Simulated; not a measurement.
# Sensitivity of the G0W0 gap of BaTiO3 (Barioperovskite)

A base run on BaTiO3 (Barioperovskite), then changed inputs.

Program: an electronic-structure code. Level of theory: G0W0 on LDA, plane waves, PAW; PAW set soft_1. Results are calculated unless marked as measured.

### Step 1. Set-up

The structure is orthorhombic, space group Amm2 (No. 38). The conventional cell has a = 3.986 Å, b = 5.674 Å, c = 5.690 Å, α = 90.00°, β = 90.00°, γ = 90.00°. Ba has 12 O at 2.77 to 2.92 Å nearest. Nearest to Ti lie 6 O at 1.93 to 2.09 Å. Nearest to O lie 2 Ti at 2.00 Å and 4 Ba at 2.77 to 2.92 Å. O has 2 Ti at 1.93 to 2.09 Å and 4 Ba at 2.81 to 2.84 Å nearest. Farther neighbours and most contacts between anions are not listed.

Coordinates:

```cif
data_structure
_symmetry_space_group_name_H-M 'Amm2'
_symmetry_Int_Tables_number 38
_cell_length_a 3.9855
_cell_length_b 5.6738
_cell_length_c 5.6903
_cell_angle_alpha 90.000
_cell_angle_beta 90.000
_cell_angle_gamma 90.000
_cell_volume 128.67
loop_
_atom_site_label
_atom_site_type_symbol
_atom_site_symmetry_multiplicity
_atom_site_Wyckoff_symbol
_atom_site_fract_x
_atom_site_fract_y
_atom_site_fract_z
_atom_site_occupancy
Ba1 Ba 2 a 0.00000 0.00000 0.00000 1
Ti1 Ti 2 b 0.50000 0.50000 0.01240 1
O1 O 2 a 0.00000 0.50000 0.98740 1
O2 O 4 e 0.50000 0.25670 0.24854 1
```

The cell and positions come from the Crystallography Open Database and are kept as given unless a step says otherwise. Spin-orbit coupling is left out unless a step names it.

### Step 2. The base run: 4×4×4 mesh, 146 empty bands, screening to 100 eV, PAW set soft_1 files

G0W0 replaces the xc potential by the self-energy, built once from these orbitals. Only a window of levels is corrected, while the sums run over the empty bands that the input names. This step takes PAW set soft_1 files.

input.yaml reads:

```yaml
crystal:
  lattice:
    - [3.9855, 0.0, 0.0]
    - [0.0, 2.8369, 2.84515]
    - [0.0, -2.8369, 2.84515]
  atoms:
    - { symbol: Ba, position: [0.0, 0.0, 0.0] }
    - { symbol: Ti, position: [0.5, 0.5124, 0.5124] }
    - { symbol: O, position: [0.0, 0.4874, 0.4874] }
    - { symbol: O, position: [0.5, 0.50524, 0.99184] }
    - { symbol: O, position: [0.5, 0.99184, 0.50524] }
kpoints:
  mp_grid: { grid: [4, 4, 4] }
hamiltonian:
  xc: lda
  pseudopotentials: { kind: paw, paw: { folder: soft_1 }, xc_functional: pbe }
scf:
  occupations: { method: fixed }
gw:
  n_empty_bands: 146
  ecut_chi: 100
  qp_bands: [v2, c2]
  qp_kpoints: band_edges
  screening: { model: contour_deformation }
```

Launch:

```console
dft run input.yaml --threads 2 --pin off --max-ram 73728MiB --backend cuda --events-out ev --progress --plain --runs-dir out --devices 1 --max-vram 13GiB
```

Numbers of over 12 decimals in the logs are rounded to 6 here.

The log of the run:

```text
GPUs: using 1 of 1 available (devices: 1).
Engine: dft, x86_64-unknown-linux-gnu
Pseudopotentials: kind: paw
Pseudopotential: Ba, paw, valence charge 10, recommended cutoff 420 eV (normal), soft_1/Ba.paw
Pseudopotential: Ti, paw, valence charge 12, recommended cutoff 420 eV (normal), soft_1/Ti.paw
Pseudopotential: O, paw, valence charge 6, recommended cutoff 420 eV (normal), soft_1/O.paw
Functional definition: SPW92
  exchange = slater_x
  correlation = pw_c
device memory: the entry about to start is reckoned to put 0.7 GiB on a device that reports 53.0 GiB free (of which the cap on the GPU budget leaves the run 13.0 GiB)
GPU FFT provider: cuFFT
GPU libraries: cuBLAS 13.8.2, cuFFT 12.4.0, cuSOLVER 12.3.4
Crystal: 5 atoms, lattice volume = 64.337 Å³
Basis set: ecut = 420 eV, 1249 PW (Γ)
Bands: 25, of which v1, the nominal top of the filled ones, is band 20 counted from 1 (19 counted from 0)
Symmetry: 4 space group operations
Space group: Amm2 (ITA 38), of the structure as read, at distance tolerance 4.0e-5 Å
k-points: 21 of 64 (time reversal used)
Non-local potential: Ba, projectors of the file, l = 0: 3, l = 1: 2, l = 2: 2, l = 3: 2
Non-local potential: Ti, projectors of the file, l = 0: 3, l = 1: 2, l = 2: 3, l = 3: 1
Non-local potential: O, projectors of the file, l = 0: 2, l = 1: 2, l = 2: 1
PAW form: soft (Blöchl's): semilocal exchange-correlation on the pseudo side does not see the compensation charge
PAW frozen core: Ba, regenerated for the run's functional, and the local potential with it (the file was generated under x = pbe(κ = 0.804, μ = 0.219515), c = pbe(β = 0.066725))
PAW frozen core: Ti, regenerated for the run's functional, and the local potential with it (the file was generated under x = pbe(κ = 0.804, μ = 0.219515), c = pbe(β = 0.066725))
PAW frozen core: O, regenerated for the run's functional, and the local potential with it (the file was generated under x = pbe(κ = 0.804, μ = 0.219515), c = pbe(β = 0.066725))
PAW one-centre angular grid: Ba, 194 points (default); XC on 64 Gauss nodes
PAW one-centre angular grid: Ti, 590 points (default); XC on 64 Gauss nodes
PAW one-centre angular grid: O, 110 points (default); XC on 64 Gauss nodes
Initial density: superposition of atomic densities (chi_scale 0.1, normalization cell, long waves kept (reshape's long-wave potential 0.00 eV rms))
Initial wavefunctions: pseudopotential atomic-orbital guess
GPU buffer pool allocated for 19683 grid points (all kernels)
GPU transforms: local potential and band sums: pruned to the plane-wave sphere, on 27×27×27
Functional: x = slater, c = lda
SCF iter   1: F=—  HF=-9905.087786 eV  |F-HF|=—  |Δ(HF+E_count)|=         —  Δρ=5.70e-2  dr2=2.16e0  ethr=3.10e-3  ⟨swp⟩=4.7  Hψ=2018  notcnv=0  defer=37
[...]
k-point 1: bands = [... 16 lower, 8.3931, 8.6264, 9.2677, 9.3741, 11.8258, 12.6127, 12.6681, 13.9792, ... 1 higher]
  k-point 2: bands = [... 16 lower, 7.9946, 8.1633, 9.0570, 9.1397, 11.8912, 13.3826, 13.4106, 13.9760, ... 1 higher]
  k-point 20: bands = [... 16 lower, 7.5059, 9.7964, 9.8326, 9.8428, 14.0196, 14.0614, 14.0720, 16.5054, ... 1 higher]
--- G₀W₀: contour deformation, 6 samples at zero and on the imaginary axis and 1 off it, 64 q-points, 146 empty bands' worth ---
  eigenvalues of the whole cell's RPA ε∞ on this k-mesh (on a slab, of 1 + 4πα/V) = 6.5564, 6.6199, 6.6862; static W/v taken at q = 0 is 0.151044
  gw.qp_kpoints: band_edges: 15 of 21 stored k-points solved, in 1 pass; an edge of the gap read off the rows below is read off those points alone
    valence top: of the k-points left out ik 17 came nearest to being solved in a further pass, in band 19 (counted from 1, as in the quasiparticle table): it holds the edge there only if its correction is more favourable than any solved in that band by at least 0.537 eV; those differ by 0.112 eV
    conduction bottom: of the k-points left out ik 4 came nearest to being solved in a further pass, in band 21 (counted from 1, as in the quasiparticle table): it holds the edge there only if its correction is more favourable than any solved in that band by at least 1.028 eV; those differ by 0.049 eV
  `?` marks the rows in doubt; gw_qp.tsv's column doubts and the gw_qp event give each row's grounds
    ik  band        ε_KS         Σx   Σc(E_QP)       V_xc       Z   E_QP_lin       E_QP  E_QP is
     0    19      9.6386   -25.8682     4.4449   -21.4135  0.7245     9.6288     9.6288  root
     0    20      9.6850   -25.9730     4.5050   -21.4534  0.7247     9.6703     9.6704  root
     0    21     11.6643   -12.6281    -6.3881   -20.5685  0.7349    13.2768    13.2165  root
     0    22     11.7283   -12.7556    -6.2764   -20.5747  0.7342    13.3310    13.2711  root
     1    19      9.2677   -25.2933     4.2768   -21.0113  0.7215     9.2626     9.2626  root
     1    20      9.3741   -25.6735     4.4836   -21.1666  0.7221     9.3507     9.3507  root
     1    21     11.8258   -13.0246    -6.3587   -20.9389  0.7310    13.4444    13.3813  root
     1    22     12.6127   -14.0439    -6.3833   -21.9609  0.7135    14.2169    14.1464  root
[...]
13    21     13.6746   -14.7071    -7.2643   -23.5186  0.6830    15.3236    15.2219  root ?
    13    22     13.7062   -14.6841    -7.3186   -23.5431  0.6809    15.3503    15.2465  root ?
[...]
18    19      9.3280   -25.1416     4.7917   -20.2661  0.7118     9.2440     9.2443  root
    18    20      9.8168   -25.6972     4.8260   -20.8313  0.7146     9.7770     9.7770  root
    18    21     13.7080   -14.6894    -7.3086   -23.5430  0.6812    15.3574    15.2531  root ?
    18    22     13.7098   -14.7167    -7.2921   -23.5477  0.6814    15.3518    15.2487  root ?
    20    19      9.8326   -25.7586     4.8333   -20.8921  0.7147     9.7993     9.7993  root
    20    20      9.8428   -25.7535     4.8254   -20.8970  0.7147     9.8116     9.8116  root
    20    21     14.0196   -14.6747    -7.6397   -23.8503  0.6704    15.6652    15.5556  root ?
    20    22     14.0614   -14.7010    -7.7154   -23.9546  0.6675    15.7121    15.5996  root ?
[key lines of the parts left out:]
SCF converged after 9 iterations
Free energy (F): -9904.526772 eV
Fermi energy:    9.842753 eV
```

Elapsed: 7.9 s, on 1 × NVIDIA H100 80GB HBM3 (shared by 6 runs) with 2 threads of AMD EPYC 7R13 (Zen 3), shared host; peak memory 1.2 GiB; 8 s of CPU time.

The column dr2 measures how far the density is from self-consistency, as an energy; F and HF (Harris–Foulkes) agree once it is small.

This step gave:

```yaml
bands_summed: 166
rpa_eps_infinity_on_this_mesh_eigenvalues: 6.556, 6.620, 6.686
plane_waves_in_the_screening_matrix: 147
q_points_in_the_mesh: 64
g0w0_gap_on_the_mesh: 3.405 eV
k_of_the_valence_top: -0.5, -0.5, -0.5
k_of_the_conduction_bottom: 0, 0, 0
starting_gap_on_the_mesh: 1.822 eV
z_at_the_valence_top: 0.7147
z_at_the_conduction_bottom: 0.7349
least_direct_g0w0_gap_on_the_computed_points: 3.546 eV
```

The gap on the mesh goes from 1.82 eV to 3.40 eV, a correction of +1.58 eV. Between the two edge states, bare exchange in place of the xc potential would open the gap by 12.80 eV, and correlation takes back 11.21 eV.

### Step 3. Variant: potentials

Other atomic data (norm-conserving) test the pseudisation: the cutoff goes from 420 to 1142.88 eV, with the same valence electrons.

This step: G0W0 on LDA, plane waves, norm-conserving pseudopotentials.

Edit input.yaml of step 2 so:

```diff
@@ -15,3 +15,3 @@
   xc: lda
-  pseudopotentials: { kind: paw, paw: { folder: soft_1 }, xc_functional: pbe }
+  pseudopotentials: { kind: nc }
 scf:
```

The log of the run:

```text
GPUs: using 1 of 1 available (devices: 1).
[...]
GPU FFT provider: cuFFT
GPU libraries: cuBLAS 13.8.2, cuFFT 12.4.0, cuSOLVER 12.3.4
Crystal: 5 atoms, lattice volume = 64.337 Å³
Basis set: ecut = 1142.878222 eV, 5637 PW (Γ)
Bands: 25, of which v1, the nominal top of the filled ones, is band 20 counted from 1 (19 counted from 0)
Symmetry: 4 space group operations
[...]
k-points: 21 of 64 (time reversal used)
[...]
GPU buffer pool allocated for 91125 grid points (all kernels)
[...]
SCF iter   1: F=—  HF=-3736.999306 eV  |F-HF|=—  |Δ(HF+E_count)|=         —  Δρ=5.16e-2  dr2=1.82e0  ethr=3.10e-3  ⟨swp⟩=5.5  Hψ=2271  notcnv=0  defer=53
[...]
SCF iter   9: F=-3736.334386 eV  HF=-3736.334386 eV  |F-HF|=3.27e-8  |Δ(HF+E_count)|=   3.13e-8  Δρ=8.37e-6  dr2=3.94e-8  ethr=2.50e-10  ⟨swp⟩=14.4  Hψ=3375  notcnv=0
SCF 1 converged in 9 iterations: F = -3736.334386 eV  dr2 = 3.94e-8
[...]
1    21     11.9211   -12.9581    -6.3393   -20.8743  0.7322    13.5625    13.4981  root
     1    22     12.7099   -13.9910    -6.3628   -21.9074  0.7147    14.3352    14.2635  root
[...]
13    21     13.7788   -14.6731    -7.2415   -23.4827  0.6841    15.4507    15.3469  root ?
    13    22     13.8105   -14.6522    -7.2953   -23.5085  0.6820    15.4774    15.3716  root ?
[...]
18    19      9.4060   -25.1944     4.7963   -20.3037  0.7123     9.3115     9.3117  root
    18    20      9.8948   -25.7527     4.8317   -20.8707  0.7151     9.8444     9.8445  root
    18    21     13.8122   -14.6574    -7.2856   -23.5086  0.6823    15.4842    15.3778  root ?
    18    22     13.8139   -14.6841    -7.2690   -23.5127  0.6825    15.4787    15.3736  root ?
    20    19      9.9113   -25.8186     4.8383   -20.9361  0.7152     9.8671     9.8671  root
    20    20      9.9215   -25.8142     4.8305   -20.9419  0.7152     9.8797     9.8797  root
    20    21     14.1267   -14.6413    -7.6202   -23.8183  0.6714    15.7956    15.6836  root ?
    20    22     14.1690   -14.6709    -7.6963   -23.9259  0.6685    15.8426    15.7277  root ?
[key lines of the parts left out:]
SCF converged after 9 iterations
Free energy (F): -3736.334386 eV
Fermi energy:    9.921505 eV
```

The job ended after 22 s (1 × NVIDIA H100 80GB HBM3 (shared by 6 runs) with 2 threads; peak memory 1.5 GiB; 27 s of CPU time).

The G0W0 gap on the mesh is 3.453 eV.

Against the base:

```
setting            base          variant
  files  PAW set soft_1  norm-conserving
```

```
                                    quantity  variant   base
                    starting gap on the mesh    1.838  1.822
                        G0W0 gap on the mesh    3.453  3.405
least direct G0W0 gap on the computed points    3.607  3.546
                        Z at the valence top    0.715  0.715
                  Z at the conduction bottom    0.736  0.735
```

### Step 4. Variant: potentials

This step: G0W0 on LDA, plane waves, PAW.

Edit input.yaml of step 3 so:

```diff
@@ -15,3 +15,3 @@
   xc: lda
-  pseudopotentials: { kind: nc }
+  pseudopotentials: { kind: paw, source: dft }
 scf:
```

The log of the run:

```text
GPUs: using 1 of 1 available (devices: 1).
[...]
GPU FFT provider: cuFFT
GPU libraries: cuBLAS 13.8.2, cuFFT 12.4.0, cuSOLVER 12.3.4
Crystal: 5 atoms, lattice volume = 64.337 Å³
Basis set: ecut = 930 eV, 4123 PW (Γ)
Bands: 25, of which v1, the nominal top of the filled ones, is band 20 counted from 1 (19 counted from 0)
Symmetry: 4 space group operations
[...]
k-points: 21 of 64 (time reversal used)
[...]
GPU buffer pool allocated for 91125 grid points (all kernels)
[...]
SCF iter   1: F=—  HF=-9892.495242 eV  |F-HF|=—  |Δ(HF+E_count)|=         —  Δρ=8.99e-2  dr2=6.92e0  ethr=3.10e-3  ⟨swp⟩=4.1  Hψ=2088  notcnv=0  defer=26
[...]
SCF iter  10: F=-9890.317771 eV  HF=-9890.317771 eV  |F-HF|=3.18e-8  |Δ(HF+E_count)|=   3.19e-6  Δρ=7.15e-6  dr2=3.98e-8  ethr=2.50e-10  ⟨swp⟩=9.4  Hψ=2658  notcnv=0
SCF 1 converged in 10 iterations: F = -9890.317771 eV  dr2 = 3.98e-8
[...]
1    21     11.8754   -13.0012    -6.3527   -20.9043  0.7313    13.4883    13.4257  root
     1    22     12.6649   -14.0243    -6.3780   -21.9301  0.7137    14.2626    14.1928  root
[...]
13    21     13.7311   -14.6899    -7.2616   -23.4931  0.6831    15.3738    15.2727  root ?
    13    22     13.7630   -14.6670    -7.3163   -23.5180  0.6810    15.4006    15.2976  root ?
[...]
18    19      9.3821   -25.1405     4.7831   -20.2662  0.7118     9.2907     9.2909  root
    18    20      9.8731   -25.6986     4.8172   -20.8345  0.7147     9.8261     9.8261  root
    18    21     13.7647   -14.6722    -7.3066   -23.5180  0.6812    15.4073    15.3040  root ?
    18    22     13.7664   -14.6994    -7.2897   -23.5224  0.6815    15.4021    15.2996  root ?
    20    19      9.8893   -25.7611     4.8242   -20.8962  0.7148     9.8487     9.8487  root
    20    20      9.8997   -25.7564     4.8164   -20.9017  0.7148     9.8614     9.8614  root
    20    21     14.0778   -14.6582    -7.6390   -23.8273  0.6703    15.7166    15.6080  root ?
    20    22     14.1201   -14.6847    -7.7152   -23.9318  0.6674    15.7634    15.6520  root ?
[key lines of the parts left out:]
SCF converged after 10 iterations
Free energy (F): -9890.317771 eV
Fermi energy:    9.899667 eV
```

Elapsed: 23 s, on 1 × NVIDIA H100 80GB HBM3 (shared by 6 runs) with 2 threads; peak memory 1.4 GiB.

The G0W0 gap on the mesh is 3.399 eV.

Against the base:

```
setting            base   variant
  files  PAW set soft_1  hard PAW
```

```
                                    quantity  variant   base
                    starting gap on the mesh    1.814  1.822
                        G0W0 gap on the mesh    3.399  3.405
least direct G0W0 gap on the computed points    3.549  3.546
                        Z at the valence top    0.715  0.715
                  Z at the conduction bottom    0.735  0.735
```

### Step 5. Variant: frequency model

A plasmon pole stands in for the full frequency dependence of the screening; this run shows what that costs in accuracy.

This step: G0W0 on LDA, plane waves, PAW; PAW set soft_1.

Edit input.yaml of step 4 so:

```diff
@@ -15,3 +15,3 @@
   xc: lda
-  pseudopotentials: { kind: paw, source: dft }
+  pseudopotentials: { kind: paw, paw: { folder: soft_1 }, xc_functional: pbe }
 scf:
@@ -23,2 +23,2 @@
   qp_kpoints: band_edges
-  screening: { model: contour_deformation }
+  screening: { model: godby_needs }
```

The log of the run:

```text
GPUs: using 1 of 1 available (devices: 1).
[...]
GPU FFT provider: cuFFT
GPU libraries: cuBLAS 13.8.2, cuFFT 12.4.0, cuSOLVER 12.3.4
Crystal: 5 atoms, lattice volume = 64.337 Å³
Basis set: ecut = 420 eV, 1249 PW (Γ)
Bands: 25, of which v1, the nominal top of the filled ones, is band 20 counted from 1 (19 counted from 0)
Symmetry: 4 space group operations
[...]
k-points: 21 of 64 (time reversal used)
[...]
GPU buffer pool allocated for 19683 grid points (all kernels)
[...]
SCF iter   1: F=—  HF=-9905.087786 eV  |F-HF|=—  |Δ(HF+E_count)|=         —  Δρ=5.70e-2  dr2=2.16e0  ethr=3.10e-3  ⟨swp⟩=4.7  Hψ=2018  notcnv=0  defer=37
[...]
SCF iter   9: F=-9904.526772 eV  HF=-9904.526772 eV  |F-HF|=2.18e-10  |Δ(HF+E_count)|=   1.05e-8  Δρ=3.84e-6  dr2=7.80e-9  ethr=2.50e-10  ⟨swp⟩=7.5  Hψ=2048  notcnv=0
SCF 1 converged in 9 iterations: F = -9904.526772 eV  dr2 = 7.80e-9
[...]
0    19      9.6386   -25.8682     4.5112   -21.4135  0.7669     9.6951     9.6951  root
     0    20      9.6850   -25.9730     4.5747   -21.4534  0.7671     9.7401     9.7401  root
     0    21     11.6643   -12.6281    -6.2901   -20.5685  0.7768    13.3326    13.3146  root
     0    22     11.7283   -12.7556    -6.1742   -20.5747  0.7765    13.3911    13.3732  root
     1    19      9.2677   -25.2933     4.3261   -21.0113  0.7671     9.3119     9.3119  root
     1    20      9.3741   -25.6735     4.5407   -21.1666  0.7668     9.4078     9.4078  root
     1    21     11.8258   -13.0246    -6.2462   -20.9389  0.7743    13.5124    13.4938  root
     1    22     12.6127   -14.0439    -6.2096   -21.9609  0.7646    14.3413    14.3201  root
[...]
20    19      9.8326   -25.7586     4.8992   -20.8921  0.7605     9.8653     9.8653  root
    20    20      9.8428   -25.7535     4.8928   -20.8970  0.7607     9.8790     9.8790  root
    20    21     14.0196   -14.6747    -7.2955   -23.8503  0.7439    15.9298    15.8998  root
    20    22     14.0614   -14.7010    -7.3583   -23.9546  0.7472    16.0003    15.9568  root
[key lines of the parts left out:]
SCF converged after 9 iterations
Free energy (F): -9904.526772 eV
Fermi energy:    9.842753 eV
```

Elapsed: 19 s, on 1 × NVIDIA H100 80GB HBM3 (shared by 6 runs) with 2 threads; peak memory 1.2 GiB; 20 s of CPU time.

The G0W0 gap on the mesh is 3.436 eV.

Against the base:

```
        setting                 base       variant
frequency model  contour deformation  plasmon pole
```

```
                                    quantity  variant   base
                    starting gap on the mesh    1.822  1.822
                        G0W0 gap on the mesh    3.436  3.405
least direct G0W0 gap on the computed points    3.574  3.546
                        Z at the valence top    0.761  0.715
                  Z at the conduction bottom    0.777  0.735
```

### Step 6. Outcome

| Property | Result |
| --- | --- |
| base | 3.40 eV, 7.9 s |
| potentials | 3.45 eV, 22 s |
| potentials | 3.40 eV, 23 s |
| frequency model | 3.44 eV, 19 s |

**Reading.** Potentials: the gap moves by +0.05 eV and the time by a factor of 2.8 (the plane-wave cutoff goes from 420 to 1142.88 eV). Potentials: the gap moves by −0.01 eV and the time by a factor of 2.9 (the plane-wave cutoff goes from 420 to 930 eV). Frequency model: the gap moves by +0.03 eV and the time by a factor of 2.4. All runs here use a coarse mesh and modest cutoffs; they test settings and are not final values. The 4×4×4 mesh is coarse for this cell (its supercell is 16 Å along the shortest edge). The RPA ε∞ on it, from the LDA start, is 6.56, 6.62 and 6.69; such meshes misread the long-range screening, most where the gap is narrow. The many-body steps are scalar-relativistic: spin-orbit coupling is not in them.

[Paths, hosts, dates, memory and timing lines, banners, echoed tables and standing remarks are left out of the program output.]

[Logs are printed without paths, hosts, clocks, repeated set-up lines and the standing remarks that a program may print on its own settings, such as how far it seeks lower states.]

[Runs of the session that timed out or met a known fault of the program may be left out.]

[Cells called generated may have been cut or substituted from an entry of the Crystallography Open Database or the Materials Project.]

[Hosts, paths, dates, database ids (printed as entryN), source tags and the programs' standing remarks are cut or masked in the printed files.]
